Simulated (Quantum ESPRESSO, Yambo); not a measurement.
# Excitons of CdTe (F-43m): kernels and approximations, part 2 of 3

Aim: the absorption spectrum of CdTe (F-43m) with electron-hole interaction, and what each part of the kernel does.

Quantum ESPRESSO 7.5 and Yambo 5.3.0; PBE and many-body steps on it, plane waves. Known limits of the many-body steps: not at the basis limit; no spin-orbit coupling; coarse k mesh; bindings not settled in the k mesh.

So far. Step 4 (Screening and self-energy, 4×4×4 mesh, 305 bands …): The gap on the mesh goes from 0.77 eV to 1.56 eV, a correction of +0.79 eV. Step 5 (Excitons): The lowest state lies at 1.475 eV, 0.084 eV under the direct gap.

### 6. Triplet (no exchange term)

Level of this step: Bethe-Salpeter equation on PBE with a scissors shift, plane waves, norm-conserving pseudopotentials (Yambo).

bse4.in reads:

```
optics
bss
bse
em1s
dipoles
rim_cut
RandQpts= 1000000
RandGvec= 1 RL
Chimod= "HARTREE"
BSKmod= "SEX"
BSEmod= "resonant"
BSSmod= "d"
BSENGexx= 1 RL
BSENGBlk= 6 Ry
% BSEQptR
 1 | 1 |
%
% BSEBands
 20 | 27 |
%
% BEnRange
 0 | 5 | eV
%
% BDmRange
 0.1 | 0.1 | eV
%
BEnSteps= 101
% BLongDir
 1 | 0 | 0 |
%
% BndsRnXs
 1 | 153 |
%
NGsBlkXs= 6 Ry
% LongDrXs
 1 | 1 | 1 |
%
% KfnQP_E
 0.789 | 1.0 | 1.0 |
%
WRbsWF
```

Command:

```console
> OMP_NUM_THREADS=1 mpirun -n 4 yambo -F bse4.in -J bse4,bse3_W -C bse4 > bse4.log
```

What it wrote:

```text
 Yambo, version 5.3.0

 [02] CORE Variables Setup
 =========================

  [... cell, symmetries and grids as in the set-up ...]

  [02.05] Energies & Occupations
  ==============================

  [X] === General ===
  [X] Electronic Temperature                        :  0.000000  0.000000 [eV K]
  [X] Bosonic    Temperature                        :  0.000000  0.000000 [eV K]
  [X] Finite Temperature mode                       : no
  [X] El. density                                   :  0.64683E+24 [cm-3]
  [X] Fermi Level                                   :  8.269562 [eV]

  [X] === Gaps and Widths ===
  [X] Conduction Band Min                           :  0.770493 [eV]
  [X] Valence Band Max                              :  0.000000 [eV]
  [X] Filled Bands                                  :  22
  [X] Empty Bands                                   :   23  305
  [X] Direct Gap                                    :  0.770493 [eV]
  [X] Direct Gap localized at k                     :  1
  [X] Indirect Gap                                  :  0.770493 [eV]
  [X] Indirect Gap between kpts                     :  1  1
  [X] Last valence band width                       :  2.192418 [eV]
  [X] 1st conduction band width                     :  3.488558 [eV]

 [03] Transferred momenta grid and indexing
 ==========================================

 IBZ Q-points                                      :   8
 BZ  Q-points                                      :   64

 K/Q-points units:
 rlu = crystal or reduced units; cc = cartesian coordinates; iku = interal k-units

 Q [1]          [rlu]:  0.000000  0.000000  0.000000
 Q [2]          [rlu]: -0.71308E-17 -0.71308E-17  0.25000
 Q [3]          [rlu]:  0.14262E-16  0.14262E-16 -0.50000
[...]
[K+QP] === Gaps and Widths ===
  [K+QP] Conduction Band Min                        :  1.559493 [eV]
  [K+QP] Valence Band Max                           :  0.000000 [eV]
  [K+QP] Filled Bands                               :  22
  [K+QP] Empty Bands                                :   23  305
  [K+QP] Direct Gap                                 :  1.559493 [eV]
  [K+QP] Direct Gap localized at k                  :  1
  [K+QP] Indirect Gap                               :  1.559493 [eV]
  [K+QP] Indirect Gap between kpts                  :  1  1
  [K+QP] Last valence band width                    :  2.192418 [eV]
  [K+QP] 1st conduction band width                  :  3.488558 [eV]

  [coarse-grid] Minimum Bare Gap        [ev]:  0.770493
  [coarse-grid] Minimum Gap Correction  [ev]:  0.789000

  Eqp @ K [1]
  -158.7255 -108.7520 -108.7520 -108.7520 -102.1750  -63.2298  -63.2298  -63.2298
  -36.02678 -36.02678 -36.02678 -36.01889 -36.01889 -11.17550  -8.28099  -8.28099
   -8.2810      -8.0207      -8.0207     -0.16144E-08 -0.37043E-09   0.0000       1.5595       5.4091
[...]
Eqp @ K [2]
[...]
Eqp @ K [3]
[...]
Eqp @ K [4]
[...]
Eqp @ K [5]
[...]
[... 2 further k-points ...]
  Eqp @ K [8]
[...]
15.85516  15.99213  16.85037  17.78780  18.01950  19.72613  20.53112  21.02452
   21.42332  21.97111  22.46804  22.53121  23.00057  23.98766  27.29459  27.41713

 [06] Dipoles
 ============

  [06.01] Setup: observables and procedures
  =========================================

  [WARNING] [r,Vnl^pseudo] included in position and velocity dipoles.

  [WARNING] In case H contains other non local terms, these are neglected

 [07] Static Dielectric Matrix
 =============================

    [08.01.05.02] Main kernel loop
    ==============================

    [08.01.05.03] Wave-Function Phases
    ==================================

    [BSE] WF phases found       :  54.10156 [o/o]

   [08.01.06] BSE solver(s) @q1
   ============================

   [08.01.07] Diago Solver @q1
   ===========================

 [11] Game Over & Game summary
```

The lowest triplet lies at 1.460 eV; without spin-orbit coupling triplets are dark, so no spectrum is read.

### 7. Beyond Tamm-Dancoff

bse5.in, as its differences from bse4.in of step 6:

```diff
@@ -10,5 +10,5 @@
 BSKmod= "SEX"
-BSEmod= "resonant"
+BSEmod= "coupling"
 BSSmod= "d"
-BSENGexx= 1 RL
+BSENGexx= 30 Ry
 BSENGBlk= 6 Ry
```

Command:

```console
> OMP_NUM_THREADS=1 mpirun -n 4 yambo -F bse5.in -J bse5,bse3_W -C bse5 > bse5.log
```

What it wrote:

```text
 Yambo, version 5.3.0

 [02] CORE Variables Setup
 =========================

  [... cell, symmetries and grids as in the set-up ...]

  [02.05] Energies & Occupations
  ==============================

  [X] === General ===
  [X] Electronic Temperature                        :  0.000000  0.000000 [eV K]
  [X] Bosonic    Temperature                        :  0.000000  0.000000 [eV K]
  [X] Finite Temperature mode                       : no
  [X] El. density                                   :  0.64683E+24 [cm-3]
  [X] Fermi Level                                   :  8.269562 [eV]

  [X] === Gaps and Widths ===
  [X] Conduction Band Min                           :  0.770493 [eV]
  [X] Valence Band Max                              :  0.000000 [eV]
  [X] Filled Bands                                  :  22
  [X] Empty Bands                                   :   23  305
  [X] Direct Gap                                    :  0.770493 [eV]
  [X] Direct Gap localized at k                     :  1
  [X] Indirect Gap                                  :  0.770493 [eV]
  [X] Indirect Gap between kpts                     :  1  1
  [X] Last valence band width                       :  2.192418 [eV]
  [X] 1st conduction band width                     :  3.488558 [eV]

 [03] Transferred momenta grid and indexing
 ==========================================

 IBZ Q-points                                      :   8
 BZ  Q-points                                      :   64

 K/Q-points units:
 rlu = crystal or reduced units; cc = cartesian coordinates; iku = interal k-units

 Q [1]          [rlu]:  0.000000  0.000000  0.000000
 Q [2]          [rlu]: -0.71308E-17 -0.71308E-17  0.25000
 Q [3]          [rlu]:  0.14262E-16  0.14262E-16 -0.50000
[...]
[K+QP] Valence Band Max                           :  0.000000 [eV]
  [K+QP] Filled Bands                               :  22
  [K+QP] Empty Bands                                :   23  305
  [K+QP] Direct Gap                                 :  1.559493 [eV]
  [K+QP] Direct Gap localized at k                  :  1
  [K+QP] Indirect Gap                               :  1.559493 [eV]
  [K+QP] Indirect Gap between kpts                  :  1  1
  [K+QP] Last valence band width                    :  2.192418 [eV]
  [K+QP] 1st conduction band width                  :  3.488558 [eV]

  [coarse-grid] Minimum Bare Gap        [ev]:  0.770493
  [coarse-grid] Minimum Gap Correction  [ev]:  0.789000

  Eqp @ K [1]
  -158.7255 -108.7520 -108.7520 -108.7520 -102.1750  -63.2298  -63.2298  -63.2298
  -36.02678 -36.02678 -36.02678 -36.01889 -36.01889 -11.17550  -8.28099  -8.28099
   -8.2810      -8.0207      -8.0207     -0.16144E-08 -0.37043E-09   0.0000       1.5595       5.4091
[...]
Eqp @ K [2]
[...]
Eqp @ K [3]
[...]
Eqp @ K [4]
[...]
Eqp @ K [5]
[...]
[... 2 further k-points ...]
  Eqp @ K [8]
[...]
15.85516  15.99213  16.85037  17.78780  18.01950  19.72613  20.53112  21.02452
   21.42332  21.97111  22.46804  22.53121  23.00057  23.98766  27.29459  27.41713

 [06] Dipoles
 ============

  [06.01] Setup: observables and procedures
  =========================================

  [WARNING] [r,Vnl^pseudo] included in position and velocity dipoles.

  [WARNING] In case H contains other non local terms, these are neglected

 [07] Static Dielectric Matrix
 =============================

    [08.01.05.02] Main kernel loop
    ==============================

    [08.01.05.03] Wave-Function Phases
    ==================================

    [BSE] WF phases found       :  54.10156 [o/o]

   [08.01.06] BSE solver(s) @q1
   ============================

   [08.01.07] Diago Solver @q1
   ===========================

   [WARNING] Parallel non-herm diag not yet implemented. Switching to LK

 [11] Game Over & Game summary
```

Numbers from this step:

```yaml
transitions_in_the_window: 960
direct_gap_of_the_transition_levels: 1.559 eV
lowest_state: 1.474 eV
first_strong_exciton_over_a_fiftieth_of_the_strongest_listed: 1.474 eV
binding_of_the_lowest_state_below_the_direct_gap: 0.08503 eV
coulomb_term_of_one_mesh_cell: 0.1007 eV
```

The binding is 0.84 times the screened Coulomb term of one mesh cell (0.10 eV), so it is not shown settled.

The lowest state lies at 1.474 eV, 0.085 eV under the direct gap.

### 8. Finite momentum (q 2)

bse6.in, as its differences from bse5.in of step 7:

```diff
@@ -10,3 +10,3 @@
 BSKmod= "SEX"
-BSEmod= "coupling"
+BSEmod= "resonant"
 BSSmod= "d"
@@ -15,3 +15,3 @@
 % BSEQptR
- 1 | 1 |
+ 2 | 2 |
 %
```

Command:

```console
> OMP_NUM_THREADS=1 mpirun -n 4 yambo -F bse6.in -J bse6,bse3_W -C bse6 > bse6.log
```

What it wrote:

```text
 Yambo, version 5.3.0

 [02] CORE Variables Setup
 =========================

  [... cell, symmetries and grids as in the set-up ...]

  [02.05] Energies & Occupations
  ==============================

  [X] === General ===
  [X] Electronic Temperature                        :  0.000000  0.000000 [eV K]
  [X] Bosonic    Temperature                        :  0.000000  0.000000 [eV K]
  [X] Finite Temperature mode                       : no
  [X] El. density                                   :  0.64683E+24 [cm-3]
[...]
[06] Dipoles
 ============

  [06.01] Setup: observables and procedures
  =========================================

  [WARNING] [r,Vnl^pseudo] included in position and velocity dipoles.

  [WARNING] In case H contains other non local terms, these are neglected

 [07] Static Dielectric Matrix
 =============================

    [08.01.05.02] Main kernel loop
    ==============================

    [08.01.05.03] Wave-Function Phases
    ==================================

    [BSE] WF phases found       :  54.10156 [o/o]

   [08.01.06] BSE solver(s) @q2
   ============================

   [08.01.07] Diago Solver @q2
   ===========================

 [11] Game Over & Game summary
```

Numbers from this step:

```yaml
transitions_in_the_window: 960
lowest_state: 1.903 eV
first_strong_exciton_over_a_fiftieth_of_the_strongest_listed: 2.716 eV
```

The lowest state lies at 1.903 eV.

### 9. Finite momentum (q 3)

bse7.in, as its differences from bse6.in of step 8:

```diff
@@ -15,3 +15,3 @@
 % BSEQptR
- 2 | 2 |
+ 3 | 3 |
 %
```

Command:

```console
> OMP_NUM_THREADS=1 mpirun -n 4 yambo -F bse7.in -J bse7,bse3_W -C bse7 > bse7.log
```

What it wrote:

```text
 Yambo, version 5.3.0

 [02] CORE Variables Setup
 =========================

  [... cell, symmetries and grids as in the set-up ...]

  [02.05] Energies & Occupations
  ==============================

  [X] === General ===
  [X] Electronic Temperature                        :  0.000000  0.000000 [eV K]
  [X] Bosonic    Temperature                        :  0.000000  0.000000 [eV K]
  [X] Finite Temperature mode                       : no
  [X] El. density                                   :  0.64683E+24 [cm-3]
[...]
[06] Dipoles
 ============

  [06.01] Setup: observables and procedures
  =========================================

  [WARNING] [r,Vnl^pseudo] included in position and velocity dipoles.

  [WARNING] In case H contains other non local terms, these are neglected

 [07] Static Dielectric Matrix
 =============================

    [08.01.05.02] Main kernel loop
    ==============================

    [08.01.05.03] Wave-Function Phases
    ==================================

    [BSE] WF phases found       :  54.10156 [o/o]

   [08.01.06] BSE solver(s) @q3
   ============================

   [08.01.07] Diago Solver @q3
   ===========================

 [11] Game Over & Game summary
```

Numbers from this step:

* transitions in the window: 960
* lowest state: 2.248 eV
* first strong exciton (over a fiftieth of the strongest listed): 2.545 eV

The lowest state lies at 2.248 eV.

The ε₂ has structure finer than the step of the table below, so its rows give means over 0.2 eV, whole bins alone (the curve runs from 0 to 5 eV). Peaks (eV: height): BSE 4.15: 0.683, 4.40: 0.637; no electron-hole interaction 4.20: 0.520.

Longitudinal response along q; broadening 0.1 eV; transition window only; momentum transfer q number 3. Limits: finite bands, cutoff and mesh; no spin-orbit coupling; exciton not shown settled in the k mesh. The ε₂ by photon energy; means over each step:

```tsv
photon energy (eV)	BSE	no electron-hole interaction
0.2	0.00963	0.00897
0.4	0.0103	0.00951
0.6	0.0110	0.0101
0.8	0.0117	0.0108
1.0	0.0126	0.0115
1.2	0.0136	0.0124
1.4	0.0148	0.0134
1.6	0.0162	0.0146
1.8	0.0180	0.0161
2.0	0.0206	0.0182
2.2	0.0255	0.0219
2.4	0.0457	0.0344
2.6	0.0669	0.0759
2.8	0.0382	0.0428
3.0	0.0370	0.0321
3.2	0.0422	0.0339
3.4	0.0519	0.0393
3.6	0.0702	0.0493
3.8	0.117	0.0715
4.0	0.345	0.157
4.2	0.585	0.443
4.4	0.554	0.333
4.6	0.423	0.252
4.8	0.784	0.402
```

### 10. RPA with local fields (no direct term)

bse8.in reads:

```
optics
bss
bse
em1s
dipoles
rim_cut
RandQpts= 1000000
RandGvec= 1 RL
Chimod= "HARTREE"
BSKmod= "HARTREE"
BSEmod= "resonant"
BSSmod= "h"
BSENGexx= 30 Ry
BSENGBlk= 6 Ry
% BSEQptR
 1 | 1 |
%
% BSEBands
 20 | 27 |
%
% BEnRange
 0 | 7 | eV
%
% BDmRange
 0.1 | 0.1 | eV
%
BEnSteps= 141
% BLongDir
 1 | 0 | 0 |
%
% BndsRnXs
 1 | 153 |
%
NGsBlkXs= 6 Ry
% LongDrXs
 1 | 1 | 1 |
%
% KfnQP_E
 0.789 | 1.0 | 1.0 |
%
BSHayTrs= -0.02
```

Command:

```console
> OMP_NUM_THREADS=1 mpirun -n 4 yambo -F bse8.in -J bse8,bse3_W -C bse8 > bse8.log
```

What it wrote:

```text
 Yambo, version 5.3.0

 [02] CORE Variables Setup
 =========================

  [... cell, symmetries and grids as in the set-up ...]

  [02.05] Energies & Occupations
  ==============================

  [X] === General ===
  [X] Electronic Temperature                        :  0.000000  0.000000 [eV K]
  [X] Bosonic    Temperature                        :  0.000000  0.000000 [eV K]
  [X] Finite Temperature mode                       : no
  [X] El. density                                   :  0.64683E+24 [cm-3]
[...]
[BSE] Exchange components :  1291

   [08.01.06] Main kernel loop
   ===========================

  [08.02] BSE solver(s) @q1
  =========================

  [08.03] Haydock Solver in the optics basis @q1 using the hermitian scheme
  =========================================================================

  Accuracy (requested)      : -0.020000 [o/o]

  [WARNING] [EPS_extend] Possible inaccuracy in the EPS prolungation

  [WARNING] [EPS_extend] Possible inaccuracy in the EPS prolungation

  [WARNING] [EPS_extend] Possible inaccuracy in the EPS prolungation

  [WARNING] [EPS_extend] Possible inaccuracy in the EPS prolungation
  Iterations                :   44

 [11] Game Over & Game summary
```

This step gave:

```
transitions in the window           : 960
direct gap of the transition levels : 1.559 eV
```

### 11. Solver that the build lacks

bse9.in reads:

```
optics
bss
bse
em1s
dipoles
rim_cut
RandQpts= 1000000
RandGvec= 1 RL
Chimod= "HARTREE"
BSKmod= "SEX"
BSEmod= "resonant"
BSSmod= "s"
BSENGexx= 30 Ry
BSENGBlk= 6 Ry
% BSEQptR
 1 | 1 |
%
% BSEBands
 20 | 27 |
%
% BEnRange
 0 | 5 | eV
%
% BDmRange
 0.1 | 0.1 | eV
%
BEnSteps= 101
% BLongDir
 1 | 0 | 0 |
%
% BndsRnXs
 1 | 153 |
%
NGsBlkXs= 6 Ry
% LongDrXs
 1 | 1 | 1 |
%
% KfnQP_E
 0.789 | 1.0 | 1.0 |
%
WRbsWF
```

Command:

```console
> OMP_NUM_THREADS=1 mpirun -n 4 yambo -F bse9.in -J bse9,bse3_W -C bse9 > bse9.log
```

What it wrote:

```text
 Yambo, version 5.3.0

 [02] CORE Variables Setup
 =========================

  [... cell, symmetries and grids as in the set-up ...]

  [02.05] Energies & Occupations
  ==============================

  [X] === General ===
  [X] Electronic Temperature                        :  0.000000  0.000000 [eV K]
  [X] Bosonic    Temperature                        :  0.000000  0.000000 [eV K]
  [X] Finite Temperature mode                       : no
  [X] El. density                                   :  0.64683E+24 [cm-3]
  [X] Fermi Level                                   :  8.269562 [eV]

  [X] === Gaps and Widths ===
  [X] Conduction Band Min                           :  0.770493 [eV]
  [X] Valence Band Max                              :  0.000000 [eV]
  [X] Filled Bands                                  :  22
  [X] Empty Bands                                   :   23  305
  [X] Direct Gap                                    :  0.770493 [eV]
  [X] Direct Gap localized at k                     :  1
  [X] Indirect Gap                                  :  0.770493 [eV]
  [X] Indirect Gap between kpts                     :  1  1
  [X] Last valence band width                       :  2.192418 [eV]
  [X] 1st conduction band width                     :  3.488558 [eV]

 [03] Transferred momenta grid and indexing
 ==========================================

 IBZ Q-points                                      :   8
 BZ  Q-points                                      :   64

 K/Q-points units:
 rlu = crystal or reduced units; cc = cartesian coordinates; iku = interal k-units

 Q [1]          [rlu]:  0.000000  0.000000  0.000000
 Q [2]          [rlu]: -0.71308E-17 -0.71308E-17  0.25000
 Q [3]          [rlu]:  0.14262E-16  0.14262E-16 -0.50000
[...]
[K+QP] === Gaps and Widths ===
  [K+QP] Conduction Band Min                        :  1.559493 [eV]
  [K+QP] Valence Band Max                           :  0.000000 [eV]
  [K+QP] Filled Bands                               :  22
  [K+QP] Empty Bands                                :   23  305
  [K+QP] Direct Gap                                 :  1.559493 [eV]
  [K+QP] Direct Gap localized at k                  :  1
  [K+QP] Indirect Gap                               :  1.559493 [eV]
  [K+QP] Indirect Gap between kpts                  :  1  1
  [K+QP] Last valence band width                    :  2.192418 [eV]
  [K+QP] 1st conduction band width                  :  3.488558 [eV]

  [coarse-grid] Minimum Bare Gap        [ev]:  0.770493
  [coarse-grid] Minimum Gap Correction  [ev]:  0.789000

  Eqp @ K [1]
  -158.7255 -108.7520 -108.7520 -108.7520 -102.1750  -63.2298  -63.2298  -63.2298
  -36.02678 -36.02678 -36.02678 -36.01889 -36.01889 -11.17550  -8.28099  -8.28099
   -8.2810      -8.0207      -8.0207     -0.16144E-08 -0.37043E-09   0.0000       1.5595       5.4091
[...]
Eqp @ K [2]
[...]
Eqp @ K [3]
[...]
Eqp @ K [4]
[...]
Eqp @ K [5]
[...]
[... 2 further k-points ...]
  Eqp @ K [8]
[...]
15.85516  15.99213  16.85037  17.78780  18.01950  19.72613  20.53112  21.02452
   21.42332  21.97111  22.46804  22.53121  23.00057  23.98766  27.29459  27.41713

 [06] Dipoles
 ============

  [06.01] Setup: observables and procedures
  =========================================

  [WARNING] [r,Vnl^pseudo] included in position and velocity dipoles.

  [WARNING] In case H contains other non local terms, these are neglected

 [07] Static Dielectric Matrix
 =============================

    [08.01.05.02] Main kernel loop
    ==============================

    [08.01.05.03] Wave-Function Phases
    ==================================

    [BSE] WF phases found       :  54.10156 [o/o]

   [08.01.06] BSE solver(s) @q1
   ============================

 [11] Game Over & Game summary
```

The run ended normally, though the input holds a fault or crude settings.

The fault put into this input: solver that the build lacks.

(Part 2 of 3 ends here.)

[Paths, hosts, dates, memory and timing lines, banners, echoed tables and standing remarks are left out of the program output.]

[Logs are printed without paths, hosts, clocks, repeated set-up lines and the standing remarks that a program may print on its own settings, such as how far it seeks lower states.]

[Runs of the session that timed out or met a known fault of the program may be left out.]

[Hosts, paths, dates, database ids (printed as entryN), source tags and the programs' standing remarks are cut or masked in the printed files.]
